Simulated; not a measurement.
# CdS (F-43m): H_i (bond centre, by S), q = 0, part 2 of 2

Aim: the structure, spin and electronic states of H_i (bond centre, by S) in CdS (F-43m) with charge 0. The model is a cell of 54 host atoms with 1 H put in.

Plane-wave PAW DFT, r2SCAN; relaxation and single points of a defect supercell.

So far: Set-up; Geometry, r2SCAN.

## (3) Levels and charges at this geometry

Level of this step: plane-wave PAW DFT, r2SCAN; single point of a neutral defect supercell on the structure relaxed with r2SCAN; PAW set soft_1.

The relaxed structure is kept and the sampling changed to a 2×2×2 shifted mesh. This run also reports how far each state near the gap is spread, and the spin density at the nuclei.

The sampling is now a 2×2×2 shifted mesh.

Input file q0_M1.point/input.yaml:

```yaml
crystal:
  checkpoint: "../q0_M1.relax.run"
  host: checkpoint
basis:
  ecutwfc: 500
  xc_grid: 2
hamiltonian:
  xc: r2scan
  pseudopotentials: { kind: paw, paw: { folder: soft_1 } }
kpoints:
  mp_grid: { grid: [2, 2, 2], shift: [0.5, 0.5, 0.5] }
magnetization:
  spin_polarized: true
  initial_magnetization: 1
  spin_locking: { lock_magnetization: hard }
scf:
  occupations: { method: fermi_dirac, width: 0.01 }
  max_iter: 60
output:
  forces: true
  eigenvalues: true
  charged_corrections:
    epsilon: 6.49
    static_epsilon: 10.34
    defect_position: [0.291667, 0.625, 0.625]
  eigenstates: { localisation: true }
  populations: true
  efg: {}
  band_densities: [{ bands: [v1, v1] }, { bands: [c1, c1] }]
  write_density: true
  write_potential: true
  volumetric_format: npy
checkpoint:
  read: "../q0_M1.relax.run"
  write: "../q0_M1.point.run"
  compress: false
  write_wavefunctions: false
  write_every: 100000
```

Launch:

```
> dft run input.yaml --threads 4 --pin off --max-ram 15073MiB --backend cpu --events-out ev --progress --plain --runs-dir out
```

Numbers of over 12 decimals in the logs are rounded to 6 here.

The program printed:

```text
[...]
crystal.checkpoint: the structure is that of <dir>, a `relax` run, at its step 9: its result, under r2scan at a charge of 0 e; 55 atoms read, 0 with a starting moment; crystal.structure_sha256 for this input is
Cd: output.efg is read without spin–orbit coupling, which moves field gradients at and beside such atoms by some per cent and up to a factor of two; PAW files take it under magnetization.noncollinear and magnetization.spin_orbit
[...]
Crystal: 55 atoms, lattice volume = 1371.338 Å³
Basis set: ecut = 500 eV, 34717 PW (Γ), exchange–correlation on 192×192×192 points (8 copies of the dense FFT grid, shifted against one another)
Bands: 423, of which v1, the nominal top of the filled ones, is band 352 counted from 1 (351 counted from 0)
Symmetry: 1 space group operations
[...]
k-points: 4 of 8 (time reversal used)
[...]
Stability of the state it starts from, as read at its close in the collinear treatment: not read, because the mixer in use, unlike msr1, does not test its closes by its own steps (another_mixer); its run was given moments
Starting moments: Σ|m| = 1 μB on 55 of 55 sites; this step starts from the density that it was given
[...]
SCF iter  11: F=-247756.903146 eV  HF=-247756.903146 eV  |F-HF|=9.72e-9  |Δ(HF+E_count)|=   7.57e-8  Δρ=6.49e-7 (↑6.49e-7 ↓6.13e-7)  dr2=1.70e-8  dr2_τ=3.76e-10  dr2_m=2.47e-10  M=1.000 μB ∫|m|=1.027 μB  ethr=6.47e-12  ⟨swp⟩=9.0  Hψ=19831  notcnv=0
SCF 1 converged in 11 iterations: F = -247756.903146 eV  dr2 = 1.70e-8
[...]
this state was not tested for a lower state beside it, because the mixer in use, unlike msr1, does not test its closes by its own steps (another_mixer; see scf.mixing.algorithm and scf.lower_state_search)
SCF converged after 11 iterations
Magnetization: 1.0000 μB (352.0000 up, 351.0000 down)
Absolute magnetization: 1.0377 μB (∫|ρ↑−ρ↓|, with the PAW one-centre terms)
[...]
Per-site moments (μB) at R_I (Å): [(0.00437604, 1.045928), (0.013946, 1.041728), (0.004128, 1.042040), [... 52 left out ...]
Free energy (F): -247756.903146 eV
[...]
Internal energy: -247756.903146 eV  (E = F + TS)
E sigma→0 (E₀):  -247756.903146 eV
Fermi energy:    8.644823 (↑ 9.172700, ↓ 7.297955) eV
[...]
--- Forces (eV/Å), atoms counted from 1 ---
  atom   1  Cd     0.01312778     0.02962086     0.02953416
  atom   2  S     -0.02099146    -0.02318499    -0.02310623
  [... 7 atoms left out ...]
  atom  10  S     -0.02066886    -0.01907920    -0.01984571
  [... 1 atom left out ...]
  atom  12  S      0.00680407     0.00786102    -0.08429100
  [... 3 atoms left out ...]
  atom  16  S      0.00623296    -0.08386000     0.00674475
  atom  17  Cd     0.01171081     0.02953270     0.03134227
  [... 4 atoms left out ...]
  atom  22  S     -0.03464326    -0.02757205    -0.01821432
  [... 5 atoms left out ...]
  atom  28  S     -0.08344379     0.00649297     0.00722923
  atom  29  Cd     0.02898286     0.01166984     0.02985485
  [... 3 atoms left out ...]
  atom  33  Cd     0.02717282     0.02684251     0.01372603
  [... 1 atom left out ...]
  atom  35  Cd     0.00262343     0.00242845    -0.00261256
  [... 19 atoms left out ...]
  atom  55  H      0.04010562     0.04048475     0.04080231
  max |Σ_I F_I| component: 1.34e-3 eV/Å
--- PAW observables at the nuclei: V_zz in 10²¹ V/m², potentials from the cell's mean, atoms counted from 1 ---
  [... 18 lines on atoms farther from the defect left out ...]
  atom  10  S  V_zz =   +15.512342   η = 0.0014   by run symmetry: allowed
            electrostatic potential = -1632.114077 V   contact ρ = 19868.615824 e/Å³   contact ρ_s (e/Å³): all electrons +0.655340, valence +0.639880
  [... 2 lines on atoms farther from the defect left out ...]
  atom  12  S  V_zz =    +2.916869   η = 0.0029   by run symmetry: allowed
[...]
atom  16  S  V_zz =    +2.938439   η = 0.0107   by run symmetry: allowed
[...]
atom  17  Cd V_zz =    +8.759642   η = 0.0302   by run symmetry: allowed
[...]
atom  22  S  V_zz =    +0.854623   η = 0.5889   by run symmetry: allowed
[...]
atom  28  S  V_zz =    +2.957048   η = 0.0162   by run symmetry: allowed
[...]
atom  29  Cd V_zz =    +8.715636   η = 0.0209   by run symmetry: allowed
[...]
atom  33  Cd V_zz =    +8.630894   η = 0.0054   by run symmetry: allowed
[...]
atom  35  Cd V_zz =   +27.315613   η = 0.0092   by run symmetry: allowed
[...]
atom  55  H  V_zz =    +2.366199   η = 0.0003   by run symmetry: allowed
[...]
--- Band table (eV; the first three rows and the last of 8) ---
[...]
[... further k-points left out ...]
--- Löwdin populations: 55 sites ---
  site symbol       q [e]    m [muB]
     0     Cd     18.7185     0.0175
     1      S      7.1126     0.0155
  [... 7 atoms left out ...]
     9      S      6.6231     0.0132
  [... 1 atom left out ...]
    11      S      7.1020     0.0217
  [... 3 atoms left out ...]
    15      S      7.1018     0.0218
    16     Cd     18.7233     0.0199
  [... 4 atoms left out ...]
    21      S      7.1087     0.0134
  [... 5 atoms left out ...]
    27      S      7.1018     0.0218
    28     Cd     18.7232     0.0200
  [... 3 atoms left out ...]
    32     Cd     18.7231     0.0200
  [... 1 atom left out ...]
    34     Cd     18.7926     0.0547
  [... 19 atoms left out ...]
    54      H      0.9368     0.0077
  spilling = 0.007121 (of n_electrons = 703.000000)
--- Band densities, each state counted as filled ---
  window                                       electrons  max residual (eV)  cut levels
  bands: [v1, v1]                    1.000000 + 1.000000             4.1e-4           0
  bands: [c1, c1]                    1.000000 + 1.000000             3.9e-4           0
```

It took 13 min on 4 threads of Arm Neoverse V2, shared host; peak memory 13 GiB; 47 min of CPU time.

Under r2SCAN at a 2×2×2 shifted mesh the largest force component on this structure is 0.08 eV/Å.

States next to the filling edge at the first k-point, on the run's own zero (eigenstates.tsv). The participation number counts the atoms that a state is spread over, of 55; bands count from 0.

| spin | band | energy (eV) | occupation | participation | largest share on | share |
| --- | --- | --- | --- | --- | --- | --- |
| down | 345 | 5.786 | 1.00 | 33.8 | S48 | 0.04 |
| down | 346 | 5.830 | 1.00 | 35.1 | S38 | 0.06 |
| down | 347 | 5.956 | 1.00 | 38.3 | S54 | 0.04 |
| down | 348 | 5.956 | 1.00 | 38.3 | S36 | 0.04 |
| down | 349 | 6.288 | 1.00 | 36.7 | S20 | 0.04 |
| down | 350 | 6.289 | 1.00 | 36.7 | S42 | 0.04 |
| down | 351 | 8.300 | 0.00 | 53.4 | Cd35 | 0.03 |
| down | 352 | 9.411 | 0.00 | 32.9 | Cd35 | 0.11 |
| down | 353 | 9.620 | 0.00 | 37.6 | S10 | 0.06 |
| down | 354 | 9.850 | 0.00 | 25.0 | H55 | 0.12 |
| down | 355 | 9.953 | 0.00 | 39.3 | Cd9 | 0.08 |
| up | 346 | 5.815 | 1.00 | 35.0 | S38 | 0.06 |
| up | 347 | 5.939 | 1.00 | 38.2 | S54 | 0.04 |
| up | 348 | 5.939 | 1.00 | 38.2 | S36 | 0.04 |
| up | 349 | 6.272 | 1.00 | 36.6 | S20 | 0.04 |
| up | 350 | 6.272 | 1.00 | 36.6 | S42 | 0.04 |
| up | 351 | 8.259 | 1.00 | 53.2 | Cd35 | 0.03 |
| up | 352 | 9.361 | 0.00 | 30.0 | Cd35 | 0.12 |
| up | 353 | 9.582 | 0.00 | 37.0 | S10 | 0.06 |
| up | 354 | 9.802 | 0.00 | 24.7 | H55 | 0.12 |
| up | 355 | 9.913 | 0.00 | 39.0 | Cd9 | 0.08 |
| up | 356 | 9.921 | 0.00 | 46.6 | Cd33 | 0.04 |

Valence electrons by atom (Löwdin), nearest atoms first, with the excess over far atoms of the same element, which can also hold differences between inequivalent host sites (the log counts sites from 0):

| atom | distance from the centre (Å) | electrons | excess |
| --- | --- | --- | --- |
| H55 | 0.32 | 0.937 | - |
| S10 | 1.66 | 6.623 | -0.490 |
| Cd35 | 2.04 | 18.793 | 0.070 |
| S12 | 3.26 | 7.102 | -0.011 |
| S28 | 3.26 | 7.102 | -0.011 |
| S16 | 3.27 | 7.102 | -0.011 |
| Cd33 | 3.37 | 18.723 | 0.001 |
| Cd29 | 3.38 | 18.723 | 0.001 |

The atoms' spheres hold 0.48 of the 1 μB, none over 0.02 μB.

Contact couplings A = (2/3) μ0 ge μB gN μN ρs / (2S h), for each element's most abundant magnetic isotope:

| atom | isotope | distance from the centre (Å) | contact spin density (e/Å³) | A (MHz) |
| --- | --- | --- | --- | --- |
| Cd35 | 111Cd | 2.04 | 4.36 | -615.5 |
| Cd13 | 111Cd | 4.38 | 1.99 | -281.2 |
| Cd25 | 111Cd | 4.37 | 1.99 | -281.2 |
| Cd5 | 111Cd | 4.38 | 1.99 | -280.5 |
| Cd47 | 111Cd | 4.38 | 1.99 | -280.4 |
| Cd21 | 111Cd | 4.38 | 1.99 | -280.2 |
| Cd51 | 111Cd | 4.38 | 1.99 | -280.1 |
| Cd31 | 111Cd | 5.29 | 1.91 | -269.8 |
| Cd23 | 111Cd | 5.30 | 1.90 | -268.4 |
| Cd53 | 111Cd | 5.29 | 1.90 | -267.9 |

Spin density in the ac plane at fractional y = 0.625, through the centre, with atoms of S and Cd and H within 0.45 Å of it.

Ten even steps from '0' (-0.06 × 1e-2 e/Å³) to '9' (1.37 × 1e-2 e/Å³), each cell a mean:
```
00010011100000000121000000000121000
01110024541001100134310011100133210
00110015995101110024531001100024431
00000001454100111001231000000001221
00000000000001111100000000000000000
00000000111123221111110000000011100
01100001122222321101110001100001100
00000000123321220000010000000000000
00000010023332210134200000000121000
01100123201222110169730011100143210
00000013430011100037741001100023321
00000001221000000001221000000001221
00000000000000000000000000000000000
00000000000000000001111111100000000
00100000111001100000110001100000110
00000000011000100000010000100000000
00000011100000000111100000000121000
01100023320001100134310011100243210
00100013442000110013431000100024431
00000001222100000001221000000001221
00000000000000000000000000000000000
01110001100000000001100000000000000
01111000110000100001110001100000110
00011000000000000000010000000000000
```
Columns run along a (12.5 Å), rows up along c (12.5 Å). Atoms in or near the plane, at fractional coordinates: S at (0.25, 0.25), S at (0.25, 0.92), Cd at (0.00, 0.33), S at (0.59, 0.25), S at (0.59, 0.58), S at (0.58, 0.92), Cd at (0.33, 0.00), S at (0.92, 0.25), S at (0.92, 0.58), S at (0.92, 0.92), Cd at (0.67, 0.00), Cd at (0.67, 0.67), H at (0.28, 0.62).

Valence density in the ac plane at fractional y = 0.625, through the centre, with atoms of S and Cd and H within 0.45 Å of it. It is the smooth field of the valence electrons, not physical close to the nuclei.

Ten steps, logarithmic in the rise over the least value, from '0' (0 e/Å³) to '9' (11 e/Å³), each cell a mean:
```
77643344433577633344434787533444435
33322345544333323455543344323455543
21111245554321111345554311112345554
21000123444321000124444310000134444
21000001233332100012333210000012333
32000000012455310001234431000012344
75210000002467642111247875210012478
97521111111246643222247998522222368
76532333443112333344434688533444335
33223444555310112445543344333455543
21112345544210001245554321112345554
21000234543210000123444321000134444
21000012333210000011333210000012333
32100001123321000001234321000001234
86311001125664210001247874210011367
99632222225898522222247997422222358
78743344434688743344434687533444335
34432345544345533455543344323455543
21111245554322212345554321112345554
21000123444321000123444310000134444
21000001233321000012333210000012333
32100000134432100001234421000001244
86311111247886311011257874210011368
99632222236998622222247997422222358
```
Columns run along a (12.5 Å), rows up along c (12.5 Å). Atoms in or near the plane, at fractional coordinates: S at (0.25, 0.25), S at (0.25, 0.92), Cd at (0.00, 0.33), S at (0.59, 0.25), S at (0.59, 0.58), S at (0.58, 0.92), Cd at (0.33, 0.00), S at (0.92, 0.25), S at (0.92, 0.58), S at (0.92, 0.92), Cd at (0.67, 0.00), Cd at (0.67, 0.67), H at (0.28, 0.62).

Electrostatic potential energy in the ac plane at fractional y = 0.625, through the centre, with atoms of S and Cd and H within 0.45 Å of it. With pseudopotentials it is smooth inside the atoms' cores, unlike the true potential.

Values in eV, 13 rows by 16 columns, each cell a mean:
```
 -9  -3   2 -17  -4  -5  -8   4 -12  -9  -3 -11   1  -4 -15  -1
  9   9   8 -14 -18   6   9   9  -6 -25   0   9   9   3 -22 -11
  9  11  11  10   5   1   6  10  10   5   4  10  11  11   6   2
-10   7  11  10   7  -8 -12   4  10   2 -15  -8   8  10   3 -15
-14   0   6   3  -6   3  -3   2   0   1  -9 -17  -1   2  -1  -5
  7   8   0 -24 -12   6  10   9 -11 -28   0   5   7  -2 -29  -8
 10  11  10  -2  -2   9  11  11   9  -2   3  10  11  10   1  -1
 -3   9  11  10   2  -2   7  11  11   4  -7   2  10  11   7  -6
-19  -4   8   6  -1 -18 -11   7   6   4 -15 -17   2   7   5  -9
 -1   1   2 -25 -11  -1  -6   4 -16 -21   1  -3   3  -6 -25  -3
  9  11  10  -4 -12   7  10  10   3 -14   0  10  11   8 -11  -7
  4  11  11   9   1   0   9  11  10   5   0   7  11  11   7  -1
-18   1  10   9  -5 -20  -8   9  10   2 -18 -14   6  10   7 -13
```
Columns run along a (12.5 Å; values clipped at the 3rd and 97th percentile), rows up along c (12.5 Å). Atoms in or near the plane, at fractional coordinates: S at (0.25, 0.25), S at (0.25, 0.92), Cd at (0.00, 0.33), S at (0.59, 0.25), S at (0.59, 0.58), S at (0.58, 0.92), Cd at (0.33, 0.00), S at (0.92, 0.25), S at (0.92, 0.58), S at (0.92, 0.92), Cd at (0.67, 0.00), Cd at (0.67, 0.67), H at (0.28, 0.62).

From the caveats of place-levels on the r2SCAN run of this state at a 2×2×2 shifted mesh, each cut to its opening words:

- charge 0 (1 μB): a band-filling correction moves a carrier to the host's band edge, which changes its energy by -0.754 eV
- charge 0 (1 μB): its moments are held at its close (magnetization.spin_locking), by a field of 0.344 eV a Bohr magneton, and its energy and levels are of the state that this [...]
- charge 0 (1 μB): flagged: stability check not made

## (4) What came out

```
charge                                                                 : 0
total moment                                                           : 1.00 μB, locked in the input
energy gained in the first finished relaxation of this state as set up : 4.97 eV, from the start as set up
largest displacement from the places given at the start                : 0.76 Å
neighbours of H55                                                      : S 1.34, Cd 2.35, Cd 3.18, Cd 3.18, Cd 3.19, S 3.46, S 3.48, S 3.49 Å
states at the filling edge                                             : highest filled above lowest empty
```

**Reading.** At charge 0 the cell relaxes by 4.97 eV from its start (a figure that depends in part on that start) in its first finished relaxation; after the last one (r2SCAN) atoms stand up to 0.76 Å from the places given at the start. place-levels (r2SCAN) holds charge 0 at 1 μB, and puts (+1/0) at 1.55 eV (with band filling) (no change of the lowest state) and (0/−1) at 1.55 eV (with band filling) (no change of the lowest state) above the valence top, with a gap of 1.54 eV. The energy fell by 4.966 eV from the randomly displaced start; against the sites as typed, Cd35 ends farthest off, by 0.76 Å, once the mean shift is taken out. Under r2SCAN at a 2×2×2 shifted mesh, the highest filled level lies above the lowest empty one, over k-points or spin channels, under a smearing of 0.01 eV. Under r2SCAN at a 2×2×2 shifted mesh, the place-levels run that reads this state adds a band-filling term of -0.75 eV, which it does where it finds carriers beyond a band edge of the host. Under r2SCAN the spin or a carrier reads as spread out; as far as it is, those hyperfine couplings shrink as the cell grows and aren't those of a centre alone. What this leaves open: r2SCAN makes the gap too small and tends to spread out bound carriers; spin–orbit coupling, which can matter with heavy atoms, is left out.

[Logs are printed without paths, hosts, clocks, repeated set-up lines and the standing remarks that a program may print on its own settings, such as how far it seeks lower states.]

[Hosts, paths, dates, database ids (printed as entryN), source tags and the programs' standing remarks are cut or masked in the printed files.]

[A defect's name tells the site on which it was built; relaxed atoms can leave that site.]

[For some hosts the program warned that the k-mesh of the response run may be too coarse for force constants and the static dielectric constant; such warnings are not shown here.]
